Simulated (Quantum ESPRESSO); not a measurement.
# CaF2 (Fluorite): functionals and potentials for phonons, part 4 of 6

How much do the vibrations of CaF2 (Fluorite) move from one level of theory to another?

Quantum ESPRESSO 7.5; DFT LDA, scalar-relativistic, plane waves, PseudoDojo norm-conserving pseudopotentials.

So far, mean static dielectric tensor (ions relaxed, fixed cell): step 6 (zone-centre analysis) 7.25; step 11 (PBE PseudoDojo norm-conserving, cell volume +10.7 %) 8.69.

### 13. Check by a frozen phonon, PBE, PseudoDojo NC

Level of this step: DFT PBE, scalar-relativistic, plane waves, PseudoDojo norm-conserving pseudopotentials (Quantum ESPRESSO).

The atoms are moved along one mode, by 0.015 Å at most in any Cartesian component, and the restoring forces give its frequency without the response code: a check of the response kernel of this functional.

frozen.in

```
&CONTROL
  calculation = 'scf'
  prefix      = 'x'
  outdir      = './tmp'
  pseudo_dir  = './pseudo'
  tprnfor     = .true.
/
&SYSTEM
  ibrav       = 2
  celldm(1)   = 10.40056431
  nat         = 3
  ntyp        = 2
  ecutwfc     = 84.0
  occupations = 'fixed'
  nbnd        = 14
/
&ELECTRONS
  conv_thr         = 1.0d-11
  mixing_beta      = 0.7
  electron_maxstep = 100
/
ATOMIC_SPECIES
 Ca     40.0780  Ca.upf
 F      18.9984  F.upf
ATOMIC_POSITIONS crystal
 Ca    -0.002427636   0.003533056   0.001635532
 F      0.752560191   0.746273759   0.748275404
 F      0.252560191   0.246273759   0.248275404
K_POINTS automatic
 8 8 8 0 0 0
```

Started as:

```bash
> OMP_NUM_THREADS=1 mpirun -n 4 pw.x -nk 4 -in frozen.in > frozen.out
```

What it wrote:

```text
[banners, grids, parts of the stress and lines that vanish by symmetry left out]
[banner, memory and clock lines left out]
Program PWSCF v.7.5

[...]
kinetic-energy cutoff     =      84.0000  Ry
     charge density cutoff     =     336.0000  Ry
     scf convergence threshold =      1.0E-11
[...]
Exchange-correlation= PBE
                           (   1   4   3   4   0   0   0)
[...]
number of k points=   260
[...]
c_bands:  1 eigenvalues not converged
     c_bands:  1 eigenvalues not converged
     c_bands:  1 eigenvalues not converged
[...]
c_bands:  1 eigenvalues not converged
[...]
c_bands:  1 eigenvalues not converged
[...]
c_bands:  1 eigenvalues not converged
[...]
End of self-consistent calculation
[...]
highest occupied, lowest unoccupied level (ev):     3.1799   10.3729
!    total energy              =    -176.57132797 Ry
[...]
convergence has been achieved in  12 iterations
[...]
atom    1 type  1   force =    -0.00066099   -0.00429341   -0.00092233
     atom    2 type  2   force =     0.00039120    0.00215602    0.00050466
     atom    3 type  2   force =     0.00026979    0.00213739    0.00041767
     Total force =     0.005440     Total SCF correction =     0.000001

     XML data file, charge density, pseudopotentials, collected wavefunctions
```

Wall time 53 s (4 MPI ranks of Intel Xeon 6975P-C (Granite Rapids), shared host).

This step gave:

| Property | Result |
| --- | --- |
| gap on the k-mesh | 7.193 eV |
| frequency from the forces | 229.5 cm⁻¹ |
| frequency from linear response | 229.4 cm⁻¹ |

The forces give 229.5 cm⁻¹ against 229.4 cm⁻¹ from linear response after the sum rule.

### 14. Relaxing the cell and atoms, optB88-vdW, GBRV ultrasoft

The potential files change with the level, under the same file names as before; they were made for another functional, which input_dft overrides.

This step: DFT optB88-vdW, scalar-relativistic, plane waves, GBRV ultrasoft pseudopotentials (Quantum ESPRESSO 7.5).

relax.in

```
&CONTROL
  calculation   = 'vc-relax'
  prefix        = 'x'
  outdir        = './tmp'
  pseudo_dir    = './pseudo'
  tprnfor       = .true.
  tstress       = .true.
  forc_conv_thr = 2.0d-05
  etot_conv_thr = 1.0d-07
  nstep         = 40
/
&SYSTEM
  ibrav       = 2
  celldm(1)   = 10.05414028
  nat         = 3
  ntyp        = 2
  ecutwfc     = 54
  ecutrho     = 324.0
  input_dft   = 'vdw-df-obk8'
  occupations = 'fixed'
  nbnd        = 14
/
&ELECTRONS
  conv_thr         = 1.0d-11
  mixing_beta      = 0.7
  electron_maxstep = 100
/
&IONS
/
&CELL
  press_conv_thr = 0.2
/
ATOMIC_SPECIES
 Ca     40.0780  Ca.upf
 F      18.9984  F.upf
ATOMIC_POSITIONS crystal
 Ca     0.000000000   0.000000000   0.000000000
 F      0.750000000   0.750000000   0.750000000
 F      0.250000000   0.250000000   0.250000000
K_POINTS automatic
 6 6 6 0 0 0
```

Started as:

```bash
> OMP_NUM_THREADS=1 mpirun -n 4 pw.x -nk 4 -in relax.in > relax.out
```

What it wrote:

```text
[banners, grids, parts of the stress and lines that vanish by symmetry left out]
[banner, memory and clock lines left out]
Program PWSCF v.7.5

[...]
Exchange-correlation= VDW-DF-OBK8
                           (   1   4  23   0   1   0   0)
[...]
kinetic-energy cutoff     =      54.0000  Ry
     charge density cutoff     =     324.0000  Ry
     scf convergence threshold =      1.0E-11
[...]
energy convergence thresh.=      1.0E-07
     force convergence thresh. =      2.0E-05
     press convergence thresh. =      2.0E-01
     Exchange-correlation= VDW-DF-OBK8
                           (   1   4  23   0   1   0   0)
[...]
48 Sym. Ops., with inversion, found
[...]
number of k points=    16
[...]
End of self-consistent calculation
[...]
highest occupied, lowest unoccupied level (ev):     3.8867   11.5878
[...]
charge density cutoff     =     324.0000  Ry
     scf convergence threshold =      1.0E-13
[...]
press convergence thresh. =      2.0E-01
     Exchange-correlation= VDW-DF-OBK8
                           (   1   4  23   0   1   0   0)
[...]
48 Sym. Ops., with inversion, found
[...]
number of k points=    16
[...]
End of self-consistent calculation
[...]
highest occupied, lowest unoccupied level (ev):     3.0926   10.3177
!    total energy              =    -173.19099033 Ry
[...]
convergence has been achieved in  14 iterations
[...]
atom    1 type  1   force =    -0.00000000    0.00000000    0.00000000
     atom    2 type  2   force =    -0.00000000    0.00000000   -0.00000000
     atom    3 type  2   force =     0.00000000   -0.00000000    0.00000000
     Total force =     0.000000     Total SCF correction =     0.000000
[...]
total   stress  (Ry/bohr**3)                   (kbar)     P=        0.04
[...]
XML data file, charge density, pseudopotentials, collected wavefunctions
```

Wall time 35 s (4 MPI ranks).

The steps of the relaxation:

| step | energy less that of the first step (eV) | largest force (eV/Å) | pressure (GPa) | volume (Å³) |
| --- | --- | --- | --- | --- |
| 1 | 0.0000 | 0.0000 | 7.95 | 37.65 |
| 2 | -0.0546 | 0.0000 | 3.51 | 39.20 |
| 3 | -0.0702 | 0.0000 | 0.41 | 40.51 |
| 4 | -0.0705 | 0.0000 | 0.03 | 40.69 |
| 5 | -0.0705 | 0.0000 | 0.00 | 40.70 |
| 6 | -0.0709 | 0.0000 | 0.00 | 40.70 |

| conventional cell, symmetrised | before | after | change |
| --- | --- | --- | --- |
| a (Å) | 5.320 | 5.460 | +2.6 % |
| b (Å) | 5.320 | 5.460 | +2.6 % |
| c (Å) | 5.320 | 5.460 | +2.6 % |
| volume (Å³/atom) | 12.55 | 13.57 | +8.1 % |

Final coordinates:

```
CELL_PARAMETERS angstrom
-2.73020 0.00000 2.73020
0.00000 2.73020 2.73020
-2.73020 2.73020 0.00000
ATOMIC_POSITIONS crystal
Ca 0.00000 0.00000 0.00000
F 0.75000 0.75000 0.75000
F 0.25000 0.25000 0.25000
```

Numbers from this step:

```
volume per atom   : 13.57 Å³
pressure          : 0.004 GPa
gap on the k-mesh : 7.225 eV
```

The volume changes by +8.1 % from the cell with which this run began.

### 15. Self-consistent run for the response, optB88-vdW, GBRV ultrasoft

scf.in

```
&CONTROL
  calculation = 'scf'
  prefix      = 'x'
  outdir      = './tmp'
  pseudo_dir  = './pseudo'
  tprnfor     = .true.
  tstress     = .true.
/
&SYSTEM
  ibrav       = 2
  celldm(1)   = 10.31866666
  nat         = 3
  ntyp        = 2
  ecutwfc     = 45.0
  ecutrho     = 270.0
  input_dft   = 'vdw-df-obk8'
  occupations = 'fixed'
  nbnd        = 14
/
&ELECTRONS
  conv_thr         = 1.0d-12
  mixing_beta      = 0.7
  electron_maxstep = 100
/
ATOMIC_SPECIES
 Ca     40.0780  Ca.upf
 F      18.9984  F.upf
ATOMIC_POSITIONS crystal
 Ca     0.000000000   0.000000000   0.000000000
 F      0.750000000   0.750000000   0.750000000
 F      0.250000000   0.250000000   0.250000000
K_POINTS automatic
 8 8 8 0 0 0
```

Started as:

```bash
> OMP_NUM_THREADS=1 mpirun -n 4 pw.x -nk 4 -in scf.in > scf.out
```

What it wrote:

```text
[banners, grids, parts of the stress and lines that vanish by symmetry left out]
[banner, memory and clock lines left out]
Program PWSCF v.7.5

[...]
Exchange-correlation= VDW-DF-OBK8
                           (   1   4  23   0   1   0   0)
[...]
kinetic-energy cutoff     =      45.0000  Ry
     charge density cutoff     =     270.0000  Ry
     scf convergence threshold =      1.0E-12
[...]
Exchange-correlation= VDW-DF-OBK8
                           (   1   4  23   0   1   0   0)
[...]
48 Sym. Ops., with inversion, found
[...]
number of k points=    29
[...]
End of self-consistent calculation
[...]
highest occupied, lowest unoccupied level (ev):     3.0925   10.3177
!    total energy              =    -173.19087628 Ry
[...]
convergence has been achieved in  13 iterations
[...]
atom    1 type  1   force =     0.00000000    0.00000000    0.00000000
     atom    2 type  2   force =    -0.00000000    0.00000000   -0.00000000
     atom    3 type  2   force =     0.00000000   -0.00000000    0.00000000
     Total force =     0.000000     Total SCF correction =     0.000000
[...]
total   stress  (Ry/bohr**3)                   (kbar)     P=       -0.18
[...]
XML data file, charge density, pseudopotentials, collected wavefunctions
```

It took 20 s on 4 MPI ranks.

Read from the output:

```yaml
pressure: -0.018 GPa
```

### 16. Linear response at Γ, optB88-vdW, GBRV ultrasoft

It starts from a fresh copy of the ground state of step 15.

ph.in

```
phonons
&INPUTPH
  prefix = 'x'
  outdir = './tmp'
  fildyn = 'g.dyn'
  tr2_ph = 1.0d-18
  epsil  = .true.
/
0.000000000000 0.000000000000 0.000000000000
```

Started as:

```bash
> OMP_NUM_THREADS=1 mpirun -n 4 ph.x -nk 4 -in ph.in > ph.out
```

What it wrote:

```text
[banners, grids, parts of the stress and lines that vanish by symmetry left out]
[banner, memory and clock lines left out]
Program PHONON v.7.5

[...]
Exchange-correlation= VDW-DF-OBK8
                           (   1   4  23   0   1   0   0)
[...]
kinetic-energy cut-off    =      45.0000  Ry
     charge density cut-off    =     270.0000  Ry
     convergence threshold     =      1.0E-18
[...]
Exchange-correlation= VDW-DF-OBK8
                           (   1   4  23   0   1   0   0)
[...]
q = (   0.0000000   0.0000000   0.0000000 )
     49 Sym.Ops. (with q -> -q+G )
     G cutoff =  728.2009  (  20539 G-vectors)     FFT grid: ( 40, 40, 40)
     G cutoff =  485.4672  (  11191 G-vectors)  smooth grid: ( 32, 32, 32)
     number of k points=    29
[...]
Mode symmetry, O_h (m-3m)  point group:
[...]
Dielectric constant
[...]
End of electric fields calculation
          Dielectric constant in cartesian axis
[...]
Effective charges Sum: Mean:       -0.00003
[...]
Effective charges (d Force / dE) in cartesian axis with asr applied:
           atom    1  Ca    Mean Z*:        2.35655
[...]
atom    2  F     Mean Z*:       -1.17827
[...]
atom    3  F     Mean Z*:       -1.17827
[...]
q = (    0.000000000   0.000000000   0.000000000 )
[...]
freq (    1) =       0.332870 [THz] =      11.103336 [cm-1]
     freq (    2) =       0.332870 [THz] =      11.103336 [cm-1]
     freq (    3) =       0.332870 [THz] =      11.103336 [cm-1]
     freq (    4) =       7.644395 [THz] =     254.989575 [cm-1]
     freq (    5) =       7.644395 [THz] =     254.989575 [cm-1]
     freq (    6) =       7.644395 [THz] =     254.989575 [cm-1]
     freq (    7) =       9.723221 [THz] =     324.331736 [cm-1]
     freq (    8) =       9.723221 [THz] =     324.331736 [cm-1]
     freq (    9) =       9.723221 [THz] =     324.331736 [cm-1]
[...]
Mode symmetry, O_h (m-3m)  point group:
     freq (   1-   3) =         11.1  [cm-1]   --> T_1u G_15  G_4- I
     freq (   4-   6) =        255.0  [cm-1]   --> T_1u G_15  G_4- I
     freq (   7-   9) =        324.3  [cm-1]   --> T_2g G_25' G_5+ R
```

Run time: 93 s. Hardware: 4 MPI ranks; 6.2 min of CPU time.

This step gave:

| Item | Value |
| --- | --- |
| miss of the charge sum rule | 4.00e-5 e |
| largest acoustic frequency at the zone centre before the sum rule | 11.1 cm⁻¹ |
| highest optical zone-centre mode (no LO-TO term) | 324.3 cm⁻¹ |
| lowest optical zone-centre mode | 255.0 cm⁻¹ |
| mean high-frequency dielectric constant | 2.268 |
| largest Born charge in size (third of the trace) | 2.357 e |

Born charge (rows field, columns displacement), before the sum rule (e), principal values of the symmetric part by kind of site:

| atom | atoms with these values | low | middle | high | mean |
| --- | --- | --- | --- | --- | --- |
| Ca1 | 1 | 2.36 | 2.36 | 2.36 | 2.36 |
| F2 | 2 | -1.18 | -1.18 | -1.18 | -1.18 |

In full for F2:

```
-1.18  0.00  0.00
 0.00 -1.18  0.00
 0.00  0.00 -1.18
```

The acoustic modes at Γ come out as far as 11.1 cm⁻¹ from zero, where they should vanish, a sizeable error of basis and grid or of the response kernel of this functional; the Born charges miss their sum rule by 4.0e-5 e, which is good.

### 17. Zone-centre analysis, optB88-vdW, GBRV ultrasoft

dynmat.in

```
&INPUT
  fildyn = 'g.dyn'
  asr    = 'simple'
  fileig = 'dynmat.eig'
  lperm  = .true.
/
```

Started as:

```bash
> dynmat.x -in dynmat.in > dynmat.out
```

What it wrote:

```text
[banners, grids, parts of the stress and lines that vanish by symmetry left out]
[banner, memory and clock lines left out]
Program DYNMAT v.7.5

     Reading Dynamical Matrix from file g.dyn
     ...Force constants read
     ...epsilon and Z* read
     A direction for q was not specified:TO-LO splitting will be absent

     Polarizability (A^3 units)
     multiply by 0.702975 for Clausius-Mossotti correction
         4.105621   -0.000000   -0.000000
        -0.000000    4.105621    0.000000
[...]
IR activities are in (D/A)^2/amu units

# mode   [cm-1]    [THz]      IR
    1     -0.00   -0.0000    0.0000
    2     -0.00   -0.0000    0.0000
[...]
8    324.06    9.7151    0.0000
    9    324.06    9.7151    0.0000

Electronic dielectric permittivity tensor (relative, adimensional)
[...]
... with zone-center polar mode contributions
[...]
0.000000    7.571733   -0.000000
         0.000000   -0.000000    7.571733

[end of the log left out, with the tail of the file of modes that dynmat.x writes under the same name]
```

It took 0.66 s on 1 thread.

Read from the output:

```
highest optical zone-centre mode (no LO-TO term) : 324.1 cm⁻¹
lowest optical zone-centre mode                  : 254.7 cm⁻¹
mean static dielectric constant                  : 7.572
```

Unit eigenvectors of the mass-weighted matrix after the sum rule; no LO-TO term. Modes at Γ, with each element's share of the kinetic energy:

| mode | frequency (cm⁻¹) | symmetry | Ca % | F % |
| --- | --- | --- | --- | --- |
| 1 | 0.0 | acoustic | 51 | 49 |
| 2 | 0.0 | acoustic | 51 | 49 |
| 3 | 0.0 | acoustic | 51 | 49 |
| 4 | 254.7 | T1u | 49 | 51 |
| 5 | 254.7 | T1u | 49 | 51 |
| 6 | 254.7 | T1u | 49 | 51 |
| 7 | 324.1 | T2g | 0 | 100 |
| 8 | 324.1 | T2g | 0 | 100 |
| 9 | 324.1 | T2g | 0 | 100 |

With optB88-vdW and GBRV ultrasoft the highest optical mode lies at 324 cm⁻¹, -4.6 % from the first level, in a cell 8.1 % larger.

### 18. Check by a frozen phonon, optB88-vdW, GBRV ultrasoft

The atoms are moved along one mode, by 0.015 Å at most in any Cartesian component, and the restoring forces give its frequency without the response code: a check of the response kernel of this functional.

frozen.in

```
&CONTROL
  calculation = 'scf'
  prefix      = 'x'
  outdir      = './tmp'
  pseudo_dir  = './pseudo'
  tprnfor     = .true.
/
&SYSTEM
  ibrav       = 2
  celldm(1)   = 10.31866666
  nat         = 3
  ntyp        = 2
  ecutwfc     = 45.0
  ecutrho     = 270.0
  input_dft   = 'vdw-df-obk8'
  occupations = 'fixed'
  nbnd        = 14
/
&ELECTRONS
  conv_thr         = 1.0d-11
  mixing_beta      = 0.7
  electron_maxstep = 100
/
ATOMIC_SPECIES
 Ca     40.0780  Ca.upf
 F      18.9984  F.upf
ATOMIC_POSITIONS crystal
 Ca     0.000000000   0.000000000   0.000000000
 F      0.745613582   0.754377376   0.751116724
 F      0.254386418   0.245622624   0.248883276
K_POINTS automatic
 8 8 8 0 0 0
```

Started as:

```bash
> OMP_NUM_THREADS=1 mpirun -n 4 pw.x -nk 4 -in frozen.in > frozen.out
```

What it wrote:

```text
[banners, grids, parts of the stress and lines that vanish by symmetry left out]
[banner, memory and clock lines left out]
Program PWSCF v.7.5

[...]
Exchange-correlation= VDW-DF-OBK8
                           (   1   4  23   0   1   0   0)
[...]
kinetic-energy cutoff     =      45.0000  Ry
     charge density cutoff     =     270.0000  Ry
     scf convergence threshold =      1.0E-11
[...]
Exchange-correlation= VDW-DF-OBK8
                           (   1   4  23   0   1   0   0)
[...]
2 Sym. Ops., with inversion, found
[...]
number of k points=   260
[...]
End of self-consistent calculation
[...]
highest occupied, lowest unoccupied level (ev):     3.0940   10.3159
!    total energy              =    -173.19071217 Ry
[...]
convergence has been achieved in  12 iterations
[...]
atom    1 type  1   force =     0.00000000    0.00000000    0.00000000
     atom    2 type  2   force =    -0.00254381   -0.00427765    0.00007640
     atom    3 type  2   force =     0.00254381    0.00427765   -0.00007640
     Total force =     0.007039     Total SCF correction =     0.000000

     XML data file, charge density, pseudopotentials, collected wavefunctions
```

It took 31 s on 4 MPI ranks.

Numbers from this step:

```
gap on the k-mesh              : 7.222 eV
frequency from the forces      : 323.9 cm⁻¹
frequency from linear response : 324.1 cm⁻¹
```

The forces give 323.9 cm⁻¹ against 324.1 cm⁻¹ from linear response after the sum rule.

### 19. A frozen mode, optB88-vdW, GBRV ultrasoft

The atoms are moved along one mode, by 0.015 Å at most in any Cartesian component, and the restoring forces give its frequency without the response code: a check of the response kernel of this functional.

Edit frozen.in of step 18 so:

```diff
@@ -27,5 +27,5 @@
 ATOMIC_POSITIONS crystal
- Ca     0.000000000   0.000000000   0.000000000
- F      0.745613582   0.754377376   0.751116724
- F      0.254386418   0.245622624   0.248883276
+ Ca    -0.003956648   0.004062713   0.001145502
+ F      0.754173569   0.745714282   0.748791618
+ F      0.254173569   0.245714282   0.248791618
 K_POINTS automatic
```

What it wrote:

```text
[banners, grids, parts of the stress and lines that vanish by symmetry left out]
[banner, memory and clock lines left out]
Program PWSCF v.7.5

[...]
Exchange-correlation= VDW-DF-OBK8
                           (   1   4  23   0   1   0   0)
[...]
kinetic-energy cutoff     =      45.0000  Ry
     charge density cutoff     =     270.0000  Ry
     scf convergence threshold =      1.0E-11
[...]
Exchange-correlation= VDW-DF-OBK8
                           (   1   4  23   0   1   0   0)
[...]
number of k points=   260
[...]
End of self-consistent calculation
[...]
highest occupied, lowest unoccupied level (ev):     3.0939   10.3167
!    total energy              =    -173.19068801 Ry
[...]
convergence has been achieved in  13 iterations
[...]
atom    1 type  1   force =    -0.00286000   -0.00528361   -0.00010815
     atom    2 type  2   force =     0.00143687    0.00264551    0.00023579
     atom    3 type  2   force =     0.00142313    0.00263809   -0.00012763
     Total force =     0.007364     Total SCF correction =     0.000000

     XML data file, charge density, pseudopotentials, collected wavefunctions
```

Wall time 31 s (4 MPI ranks); 2.1 min of CPU time.

This step gave:

| Item | Value |
| --- | --- |
| gap on the k-mesh | 7.223 eV |
| frequency from the forces | 254.7 cm⁻¹ |
| frequency from linear response | 254.7 cm⁻¹ |

The forces give 254.7 cm⁻¹ against 254.7 cm⁻¹ from linear response after the sum rule.

(Part 4 of 6 ends here.)

[Host names and launcher messages were left out of these logs when they were recorded.]

[Logs are printed without paths, hosts, clocks, repeated set-up lines and the standing remarks that a program may print on its own settings, such as how far it seeks lower states.]

[Hosts, paths, dates, database ids (printed as entryN), source tags and the programs' standing remarks are cut or masked in the printed files.]
